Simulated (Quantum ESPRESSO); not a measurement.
# Moments of CuCO3 from a parallel start

Aim: the moments that CuCO3 holds when they start parallel.

Calculated with Quantum ESPRESSO 7.5; PBE; plane waves with GBRV 1.5 PBE potentials, no spin-orbit coupling.

## 1. The starting structure

The structure is monoclinic, space group Cm (No. 8). The conventional cell has a = 7.933 Å, b = 4.821 Å, c = 3.092 Å, α = 90.00°, β = 98.99°, γ = 90.00°. Cu has 5 O at 1.98 to 2.22 Å nearest. Nearest to C lie 3 O at 1.24 to 1.33 Å. Nearest to O lie 1 C at 1.33 Å and 2 Cu at 1.98 to 2.05 Å. Nearest to O lie 1 C at 1.24 Å and 1 Cu at 2.22 Å. Farther neighbours and most contacts between anions are not listed.

The cell comes from Materials Project 2023-11-01, a database of computed structures, and need not be the stable phase.

## 2. Run 1 (ferro +)

The signs are those of the starting moments on the seeded atoms, the atoms that are given a moment.

pw.in

```
&CONTROL
  calculation = 'scf'
  prefix = 'pwscf'
  outdir = './tmp'
  pseudo_dir = './pseudo'
  disk_io = 'nowf'
  tprnfor = .true.
  tstress = .true.
/
&SYSTEM
  ibrav = 0
  nat = 5
  ntyp = 3
  ecutwfc = 40
  ecutrho = 280
  nbnd = 30
  occupations = 'smearing'
  smearing = 'fd'
  degauss = 0.00999582
  nspin = 2
  starting_magnetization(1) = 0.0526
  starting_magnetization(2) = 0
  starting_magnetization(3) = 0
/
&ELECTRONS
  conv_thr = 1d-08
  electron_maxstep = 150
  mixing_beta = 0.3
/
ATOMIC_SPECIES
Cu     63.5460 cu_pbe_v1.2.uspp.F.UPF
C      12.0110 c_pbe_v1.2.uspp.F.UPF
O      15.9990 o_pbe_v1.2.uspp.F.UPF
CELL_PARAMETERS angstrom
   3.9663880000   -2.4105040000    0.0000000000
   3.9663880000    2.4105040000    0.0000000000
  -0.4830720000    0.0000000000    3.0535620000
ATOMIC_POSITIONS crystal
Cu      0.4365460000    0.4365460000    0.4621060000
C       0.0214640000    0.0214640000    0.1105880000
O       0.7069100000    0.1716470000    0.9776150000
O       0.1716470000    0.7069100000    0.9776150000
O       0.1534340000    0.1534340000    0.3870780000
K_POINTS automatic
8 8 8 0 0 0
```

Launch:

```bash
OMP_NUM_THREADS=1 mpirun -n 2 pw.x -nk 2 -in pw.in > pw.out
```

Log:

```text
Program PWSCF v.7.5 starts

     Message from routine setup:
     using ibrav=0 with symmetry is DISCOURAGED, use correct ibrav instead

     K-points division:     npool     =       2
     Subspace diagonalization in iterative solution of the eigenvalue problem:

     G-vector sticks info
     --------------------
     sticks:   dense  smooth     PW     G-vecs:    dense   smooth      PW
     Sum        1527     873    271                31233    13485    2417

     Using Slab Decomposition

     bravais-lattice index     =            0
     lattice parameter (alat)  =       8.7710  a.u.
     unit-cell volume          =     394.0364 (a.u.)^3
     number of atoms/cell      =            5
     number of atomic types    =            3
     number of electrons       =        41.00
     number of Kohn-Sham states=           30
     kinetic-energy cutoff     =      40.0000  Ry
     charge density cutoff     =     280.0000  Ry
     scf convergence threshold =      1.0E-08
     mixing beta               =       0.3000
     number of iterations used =            8  plain     mixing
     Exchange-correlation= SLA  PW   PBE  PBE
                           (   1   4   3   4   0   0   0)

     celldm(1)=   8.771009  celldm(2)=   0.000000  celldm(3)=   0.000000
     celldm(4)=   0.000000  celldm(5)=   0.000000  celldm(6)=   0.000000

     crystal axes: (cart. coord. in units of alat)
               a(1) = (   0.854564  -0.519346   0.000000 )
               a(2) = (   0.854564   0.519346   0.000000 )
               a(3) = (  -0.104079   0.000000   0.657894 )

     reciprocal axes: (cart. coord. in units 2 pi/alat)
               b(1) = (  0.585094 -0.962749  0.092562 )
               b(2) = (  0.585094  0.962749  0.092562 )
               b(3) = ( -0.000000  0.000000  1.520001 )

     PseudoPot. # 1 for Cu read from file:
     cu_pbe_v1.2.uspp.F.UPF
     Pseudo is Ultrasoft + core correction, Zval = 19.0
     Generated by new atomic code, or converted to UPF format
     Using radial grid of  867 points,  6 beta functions with:
                l(1) =   0
                l(2) =   0
                l(3) =   1
                l(4) =   1
                l(5) =   2
                l(6) =   2
     Q(r) pseudized with  8 coefficients,  rinner =    1.150   1.150   1.150
                                                       1.150   1.150

     PseudoPot. # 2 for C  read from file:
     c_pbe_v1.2.uspp.F.UPF
     Pseudo is Ultrasoft + core correction, Zval =  4.0
     Generated by new atomic code, or converted to UPF format
     Using radial grid of  721 points,  4 beta functions with:
                l(1) =   0
                l(2) =   0
                l(3) =   1
                l(4) =   1
     Q(r) pseudized with  8 coefficients,  rinner =    1.100   1.100   1.100

     PseudoPot. # 3 for O  read from file:
     o_pbe_v1.2.uspp.F.UPF
     Pseudo is Ultrasoft + core correction, Zval =  6.0
     Generated by new atomic code, or converted to UPF format
     Using radial grid of  737 points,  5 beta functions with:
                l(1) =   0
                l(2) =   0
                l(3) =   1
                l(4) =   1
                l(5) =   2
     Q(r) pseudized with  8 coefficients,  rinner =    0.900   0.900   0.900
                                                       0.900   0.900

     atomic species   valence    mass     pseudopotential
     Cu               19.00    63.54600     Cu( 1.00)
     C                 4.00    12.01100     C ( 1.00)
     O                 6.00    15.99900     O ( 1.00)

     Starting magnetic structure
     atomic species   magnetization
     Cu              0.053
     C               0.000
     O               0.000

      2 Sym. Ops. (no inversion) found

   Cartesian axes

     site n.     atom                  positions (alat units)
         1        Cu     tau(   1) = (   0.6980175   0.0000000   0.3040168  )
         2        C      tau(   2) = (   0.0251749  -0.0000000   0.0727552  )
         3        O      tau(   3) = (   0.6490343  -0.2779869   0.6431672  )
         4        O      tau(   4) = (   0.6490343   0.2779869   0.6431672  )
         5        O      tau(   5) = (   0.2219518   0.0000000   0.2546564  )

     number of k points=   150  Fermi-Dirac smearing, width (Ry)=  0.0100

     Number of k-points >= 100: set verbosity='high' to print them.

     Dense  grid:    31233 G-vectors     FFT dimensions: (  48,  48,  32)

     Smooth grid:    13485 G-vectors     FFT dimensions: (  36,  36,  24)

     Check: negative core charge=   -0.000003
     Generating pointlists ...
     new r_m :   0.1759 (alat units)  1.5431 (a.u.) for type    1
     new r_m :   0.1105 (alat units)  0.9695 (a.u.) for type    2
     new r_m :   0.1105 (alat units)  0.9695 (a.u.) for type    3

     Initial potential from superposition of free atoms

     starting charge      40.0000, renormalised to      41.0000
     Starting wfcs are   29 randomized atomic wfcs +    1 random wfcs

     Self-consistent Calculation

     iteration #  1     ecut=    40.00 Ry     beta= 0.30
     Davidson diagonalization with overlap
     ethr =  1.00E-02,  avg # of iterations =  6.2

     total energy              =    -511.99502407 Ry
     estimated scf accuracy    <       0.45171918 Ry

     total magnetization       =     0.71 Bohr mag/cell
     absolute magnetization    =     0.74 Bohr mag/cell

     iteration #  2     ecut=    40.00 Ry     beta= 0.30
     Davidson diagonalization with overlap
     ethr =  1.10E-03,  avg # of iterations =  2.3

     total energy              =    -512.03703291 Ry
     estimated scf accuracy    <       0.12902854 Ry

     total magnetization       =     0.48 Bohr mag/cell
     absolute magnetization    =     0.51 Bohr mag/cell

     iteration #  3     ecut=    40.00 Ry     beta= 0.30
     Davidson diagonalization with overlap
     ethr =  3.15E-04,  avg # of iterations =  3.0

     total energy              =    -512.05269671 Ry
     estimated scf accuracy    <       0.06201036 Ry

     total magnetization       =     0.67 Bohr mag/cell
     absolute magnetization    =     0.70 Bohr mag/cell

     [... further iterations left out ...]

     iteration # 13     ecut=    40.00 Ry     beta= 0.30
     Davidson diagonalization with overlap
     ethr =  1.43E-09,  avg # of iterations =  1.8

     total energy              =    -512.05764654 Ry
     estimated scf accuracy    <       0.00000019 Ry

     total magnetization       =     0.57 Bohr mag/cell
     absolute magnetization    =     0.60 Bohr mag/cell

     iteration # 14     ecut=    40.00 Ry     beta= 0.30
     Davidson diagonalization with overlap
     ethr =  4.69E-10,  avg # of iterations =  3.5

     total energy              =    -512.05764806 Ry
     estimated scf accuracy    <       0.00000005 Ry

     total magnetization       =     0.56 Bohr mag/cell
     absolute magnetization    =     0.59 Bohr mag/cell

     iteration # 15     ecut=    40.00 Ry     beta= 0.30
     Davidson diagonalization with overlap
     ethr =  1.17E-10,  avg # of iterations =  2.5

     total energy              =    -512.05764822 Ry
     estimated scf accuracy    <       0.00000001 Ry

     total magnetization       =     0.56 Bohr mag/cell
     absolute magnetization    =     0.59 Bohr mag/cell

     iteration # 16     ecut=    40.00 Ry     beta= 0.30
     Davidson diagonalization with overlap
     ethr =  3.57E-11,  avg # of iterations =  2.0

     Magnetic moment per site  (integrated on atomic sphere of radius R)
     atom   1 (R=0.176)  charge= 16.4839  magn=  0.3695
     atom   2 (R=0.111)  charge=  1.1783  magn=  0.0000
     atom   3 (R=0.111)  charge=  3.1118  magn=  0.0512
     atom   4 (R=0.111)  charge=  3.1118  magn=  0.0512
     atom   5 (R=0.111)  charge=  3.1360  magn=  0.0185

     End of self-consistent calculation

     Number of k-points >= 100: set verbosity='high' to print the bands.

     the Fermi energy is     4.7462 ev

!    total energy              =    -512.05764824 Ry
     estimated scf accuracy    <          4.5E-09 Ry
     smearing contrib. (-TS)   =      -0.00899863 Ry
     internal energy E=F+TS    =    -512.04864961 Ry

     The total energy is F=E-TS. E is the sum of the following terms:
     one-electron contribution =    -458.54806908 Ry
     hartree contribution      =     245.90882032 Ry
     xc contribution           =     -64.23915058 Ry
     ewald contribution        =    -235.17025027 Ry

     total magnetization       =     0.56 Bohr mag/cell
     absolute magnetization    =     0.59 Bohr mag/cell

     convergence has been achieved in  16 iterations

     Forces acting on atoms (cartesian axes, Ry/au):

     atom    1 type  1   force =    -0.00025777   -0.00000000    0.00052566
     atom    2 type  2   force =     0.00279456    0.00000000    0.00419867
     atom    3 type  3   force =     0.00082935   -0.00302684    0.00085178
     atom    4 type  3   force =     0.00082935    0.00302684    0.00085178
     atom    5 type  3   force =    -0.00419549   -0.00000000   -0.00642789

     Total force =     0.010288     Total SCF correction =     0.000065

     Computing stress (Cartesian axis) and pressure

          total   stress  (Ry/bohr**3)                   (kbar)     P=        8.20
   0.00010694  -0.00000000  -0.00004569           15.73       -0.00       -6.72
  -0.00000000   0.00001261   0.00000000           -0.00        1.85        0.00
  -0.00004569  -0.00000000   0.00004764           -6.72       -0.00        7.01

=------------------------------------------------------------------------------=
   JOB DONE.
=------------------------------------------------------------------------------=
```

Elapsed: 92 s, on 2 MPI ranks of Intel Xeon 6975P-C (Granite Rapids), shared host; peak memory 0.51 GiB; 3.1 min of CPU time.

Spin moment in the atom's sphere by atom:

| atom | spin moment in the atom's sphere (μB) |
| --- | --- |
| Cu1 | 0.369 |
| C2 | 0.000 |
| O3 | 0.051 |
| O4 | 0.051 |
| O5 | 0.018 |

Read from the output:

- smearing term TS: 0.1224 eV
- pressure: 0.8198 GPa
- magnetization: 0.558 μB
- absolute magnetization: 0.59 μB
- final state: ferromagnetic

## 3. Run 2 (no spin polarisation)

pw.in, as its differences from that of step 2:

```diff
@@ -19,6 +19,2 @@
   degauss = 0.00999582
-  nspin = 2
-  starting_magnetization(1) = 0.0526
-  starting_magnetization(2) = 0
-  starting_magnetization(3) = 0
 /
```

Log:

```text
[banner, memory and clock lines left out]
Program PWSCF v.7.5 starts

     Message from routine setup:
     using ibrav=0 with symmetry is DISCOURAGED, use correct ibrav instead

     bravais-lattice index     =            0
     lattice parameter (alat)  =       8.7710  a.u.
     unit-cell volume          =     394.0364 (a.u.)^3
     number of atoms/cell      =            5
     number of atomic types    =            3
     number of electrons       =        41.00
     number of Kohn-Sham states=           30
     kinetic-energy cutoff     =      40.0000  Ry
     charge density cutoff     =     280.0000  Ry
     scf convergence threshold =      1.0E-08
     mixing beta               =       0.3000
     number of iterations used =            8  plain     mixing
     Exchange-correlation= SLA  PW   PBE  PBE
                           (   1   4   3   4   0   0   0)

     celldm(1)=   8.771009  celldm(2)=   0.000000  celldm(3)=   0.000000
     celldm(4)=   0.000000  celldm(5)=   0.000000  celldm(6)=   0.000000

     crystal axes: (cart. coord. in units of alat)
               a(1) = (   0.854564  -0.519346   0.000000 )
               a(2) = (   0.854564   0.519346   0.000000 )
               a(3) = (  -0.104079   0.000000   0.657894 )

     reciprocal axes: (cart. coord. in units 2 pi/alat)
               b(1) = (  0.585094 -0.962749  0.092562 )
               b(2) = (  0.585094  0.962749  0.092562 )
               b(3) = ( -0.000000  0.000000  1.520001 )

     PseudoPot. # 1 for Cu read from file:
     cu_pbe_v1.2.uspp.F.UPF
     Pseudo is Ultrasoft + core correction, Zval = 19.0

     PseudoPot. # 2 for C  read from file:
     c_pbe_v1.2.uspp.F.UPF
     Pseudo is Ultrasoft + core correction, Zval =  4.0

     PseudoPot. # 3 for O  read from file:
     o_pbe_v1.2.uspp.F.UPF
     Pseudo is Ultrasoft + core correction, Zval =  6.0

     atomic species   valence    mass     pseudopotential
     Cu               19.00    63.54600     Cu( 1.00)
     C                 4.00    12.01100     C ( 1.00)
     O                 6.00    15.99900     O ( 1.00)

      2 Sym. Ops. (no inversion) found

   Cartesian axes

     site n.     atom                  positions (alat units)
         1        Cu     tau(   1) = (   0.6980175   0.0000000   0.3040168  )
         2        C      tau(   2) = (   0.0251749  -0.0000000   0.0727552  )
         3        O      tau(   3) = (   0.6490343  -0.2779869   0.6431672  )
         4        O      tau(   4) = (   0.6490343   0.2779869   0.6431672  )
         5        O      tau(   5) = (   0.2219518   0.0000000   0.2546564  )

     number of k points=   150  Fermi-Dirac smearing, width (Ry)=  0.0100

     Number of k-points >= 100: set verbosity='high' to print them.

     Dense  grid:    31233 G-vectors     FFT dimensions: (  48,  48,  32)

     Smooth grid:    13485 G-vectors     FFT dimensions: (  36,  36,  24)

     Check: negative core charge=   -0.000003

     Initial potential from superposition of free atoms

     starting charge      40.0000, renormalised to      41.0000
     Starting wfcs are   29 randomized atomic wfcs +    1 random wfcs

     Self-consistent Calculation

     iteration #  1     ecut=    40.00 Ry     beta= 0.30
     Davidson diagonalization with overlap
     ethr =  1.00E-02,  avg # of iterations =  6.3

     total energy              =    -512.00538656 Ry
     estimated scf accuracy    <       0.41878889 Ry

     iteration #  2     ecut=    40.00 Ry     beta= 0.30
     Davidson diagonalization with overlap
     ethr =  1.02E-03,  avg # of iterations =  2.3

     total energy              =    -512.04351632 Ry
     estimated scf accuracy    <       0.09267439 Ry

     [... further iterations left out ...]

     iteration # 10     ecut=    40.00 Ry     beta= 0.30
     Davidson diagonalization with overlap
     ethr =  2.02E-09,  avg # of iterations =  2.0

     total energy              =    -512.05734693 Ry
     estimated scf accuracy    <       0.00000008 Ry

     iteration # 11     ecut=    40.00 Ry     beta= 0.30
     Davidson diagonalization with overlap
     ethr =  2.07E-10,  avg # of iterations =  2.0

     End of self-consistent calculation

     Number of k-points >= 100: set verbosity='high' to print the bands.

     the Fermi energy is     4.7592 ev

!    total energy              =    -512.05734723 Ry
     estimated scf accuracy    <          6.4E-09 Ry
     smearing contrib. (-TS)   =      -0.01036900 Ry
     internal energy E=F+TS    =    -512.04697823 Ry

     The total energy is F=E-TS. E is the sum of the following terms:
     one-electron contribution =    -458.63182575 Ry
     hartree contribution      =     245.98909198 Ry
     xc contribution           =     -64.23399419 Ry
     ewald contribution        =    -235.17025027 Ry

     convergence has been achieved in  11 iterations

     Forces acting on atoms (cartesian axes, Ry/au):

     atom    1 type  1   force =     0.00082317   -0.00000000   -0.00027881
     atom    2 type  2   force =     0.00543153    0.00000000    0.00595023
     atom    3 type  3   force =    -0.00081883   -0.00290957    0.00061200
     atom    4 type  3   force =    -0.00081883    0.00290957    0.00061200
     atom    5 type  3   force =    -0.00461703   -0.00000000   -0.00689543

     Total force =     0.012391     Total SCF correction =     0.000189

     Computing stress (Cartesian axis) and pressure

          total   stress  (Ry/bohr**3)                   (kbar)     P=        8.05
   0.00012031  -0.00000000  -0.00004341           17.70       -0.00       -6.39
  -0.00000000  -0.00000757   0.00000000           -0.00       -1.11        0.00
  -0.00004341  -0.00000000   0.00005137           -6.39       -0.00        7.56
```

Run time: 36 s. Hardware: 2 MPI ranks; peak memory 0.32 GiB; 71 s of CPU time.

Numbers from this step:

```yaml
smearing_term_ts: 0.1411 eV
pressure: 0.8048 GPa
final_state: non-magnetic (no spin polarisation)
```

## 4. What a mistake does

One input was spoiled on purpose, to see how the program answers.

pw.in, as its differences from that of step 3:

```diff
@@ -12,3 +12,3 @@
   nat = 5
-  ntyp = 3
+  ntyp = 4
   ecutwfc = 40
@@ -19,2 +19,6 @@
   degauss = 0.00999582
+  nspin = 2
+  starting_magnetization(1) = 0.0526
+  starting_magnetization(2) = 0
+  starting_magnetization(3) = 0
 /
@@ -22,3 +26,3 @@
   conv_thr = 1d-08
-  electron_maxstep = 150
+  electron_maxstep = 75
   mixing_beta = 0.3
```

Log:

```text
     [... lines left out ...]
Program PWSCF v.7.5 starts
     Error in routine  card_atomic_species (5010):
     cannot read atomic specie from: CELL_PARAMETERS angstrom
 %%%%%%%%%%%%%%%%%%%%%%%%%%%%%%%%%%%%%%%%%%%%%%%%%%%%%%%%%%%%%%%%%%%%%%%%%%%%%%
     stopping ...
```

Wall time 0.95 s (2 MPI ranks); peak memory 0.07 GiB.

The program refused the input before any cycle.

The program's message: “card_atomic_species (5010): cannot read atomic specie from: CELL_PARAMETERS angstrom”

The fault put into the input: a wrong number of types.

## 5. Ranking

An order is kept where moments of 0.15 μB or more survive with the typed signs; meshes match where a doubled cell samples the same k points as the first cell.

Orders:

```csv
start,final state,typed order kept,energy over the lowest (meV a seeded atom),largest site moment (μB),net moment (μB a cell of the first run),mesh matched,CPU time (s)
ferro +,ferromagnetic,yes,0,0.3695,0.5579,yes,183.3
no spin polarisation,non-magnetic,-,4.096,0,0,yes,71.25
```

[end of part 1 of 2]

[Logs and program files are shortened in this print: banners, set-up blocks, solver, clock and traceback lines can be left out without a mark of their own.]

[Logs are printed without paths, hosts, clocks, repeated set-up lines and the standing remarks that a program may print on its own settings, such as how far it seeks lower states.]

[Hosts, paths, dates, database ids (printed as entryN), source tags and the programs' standing remarks are cut or masked in the printed files.]

[Where a cell is said to come from a database of computed structures, the database is the Materials Project.]
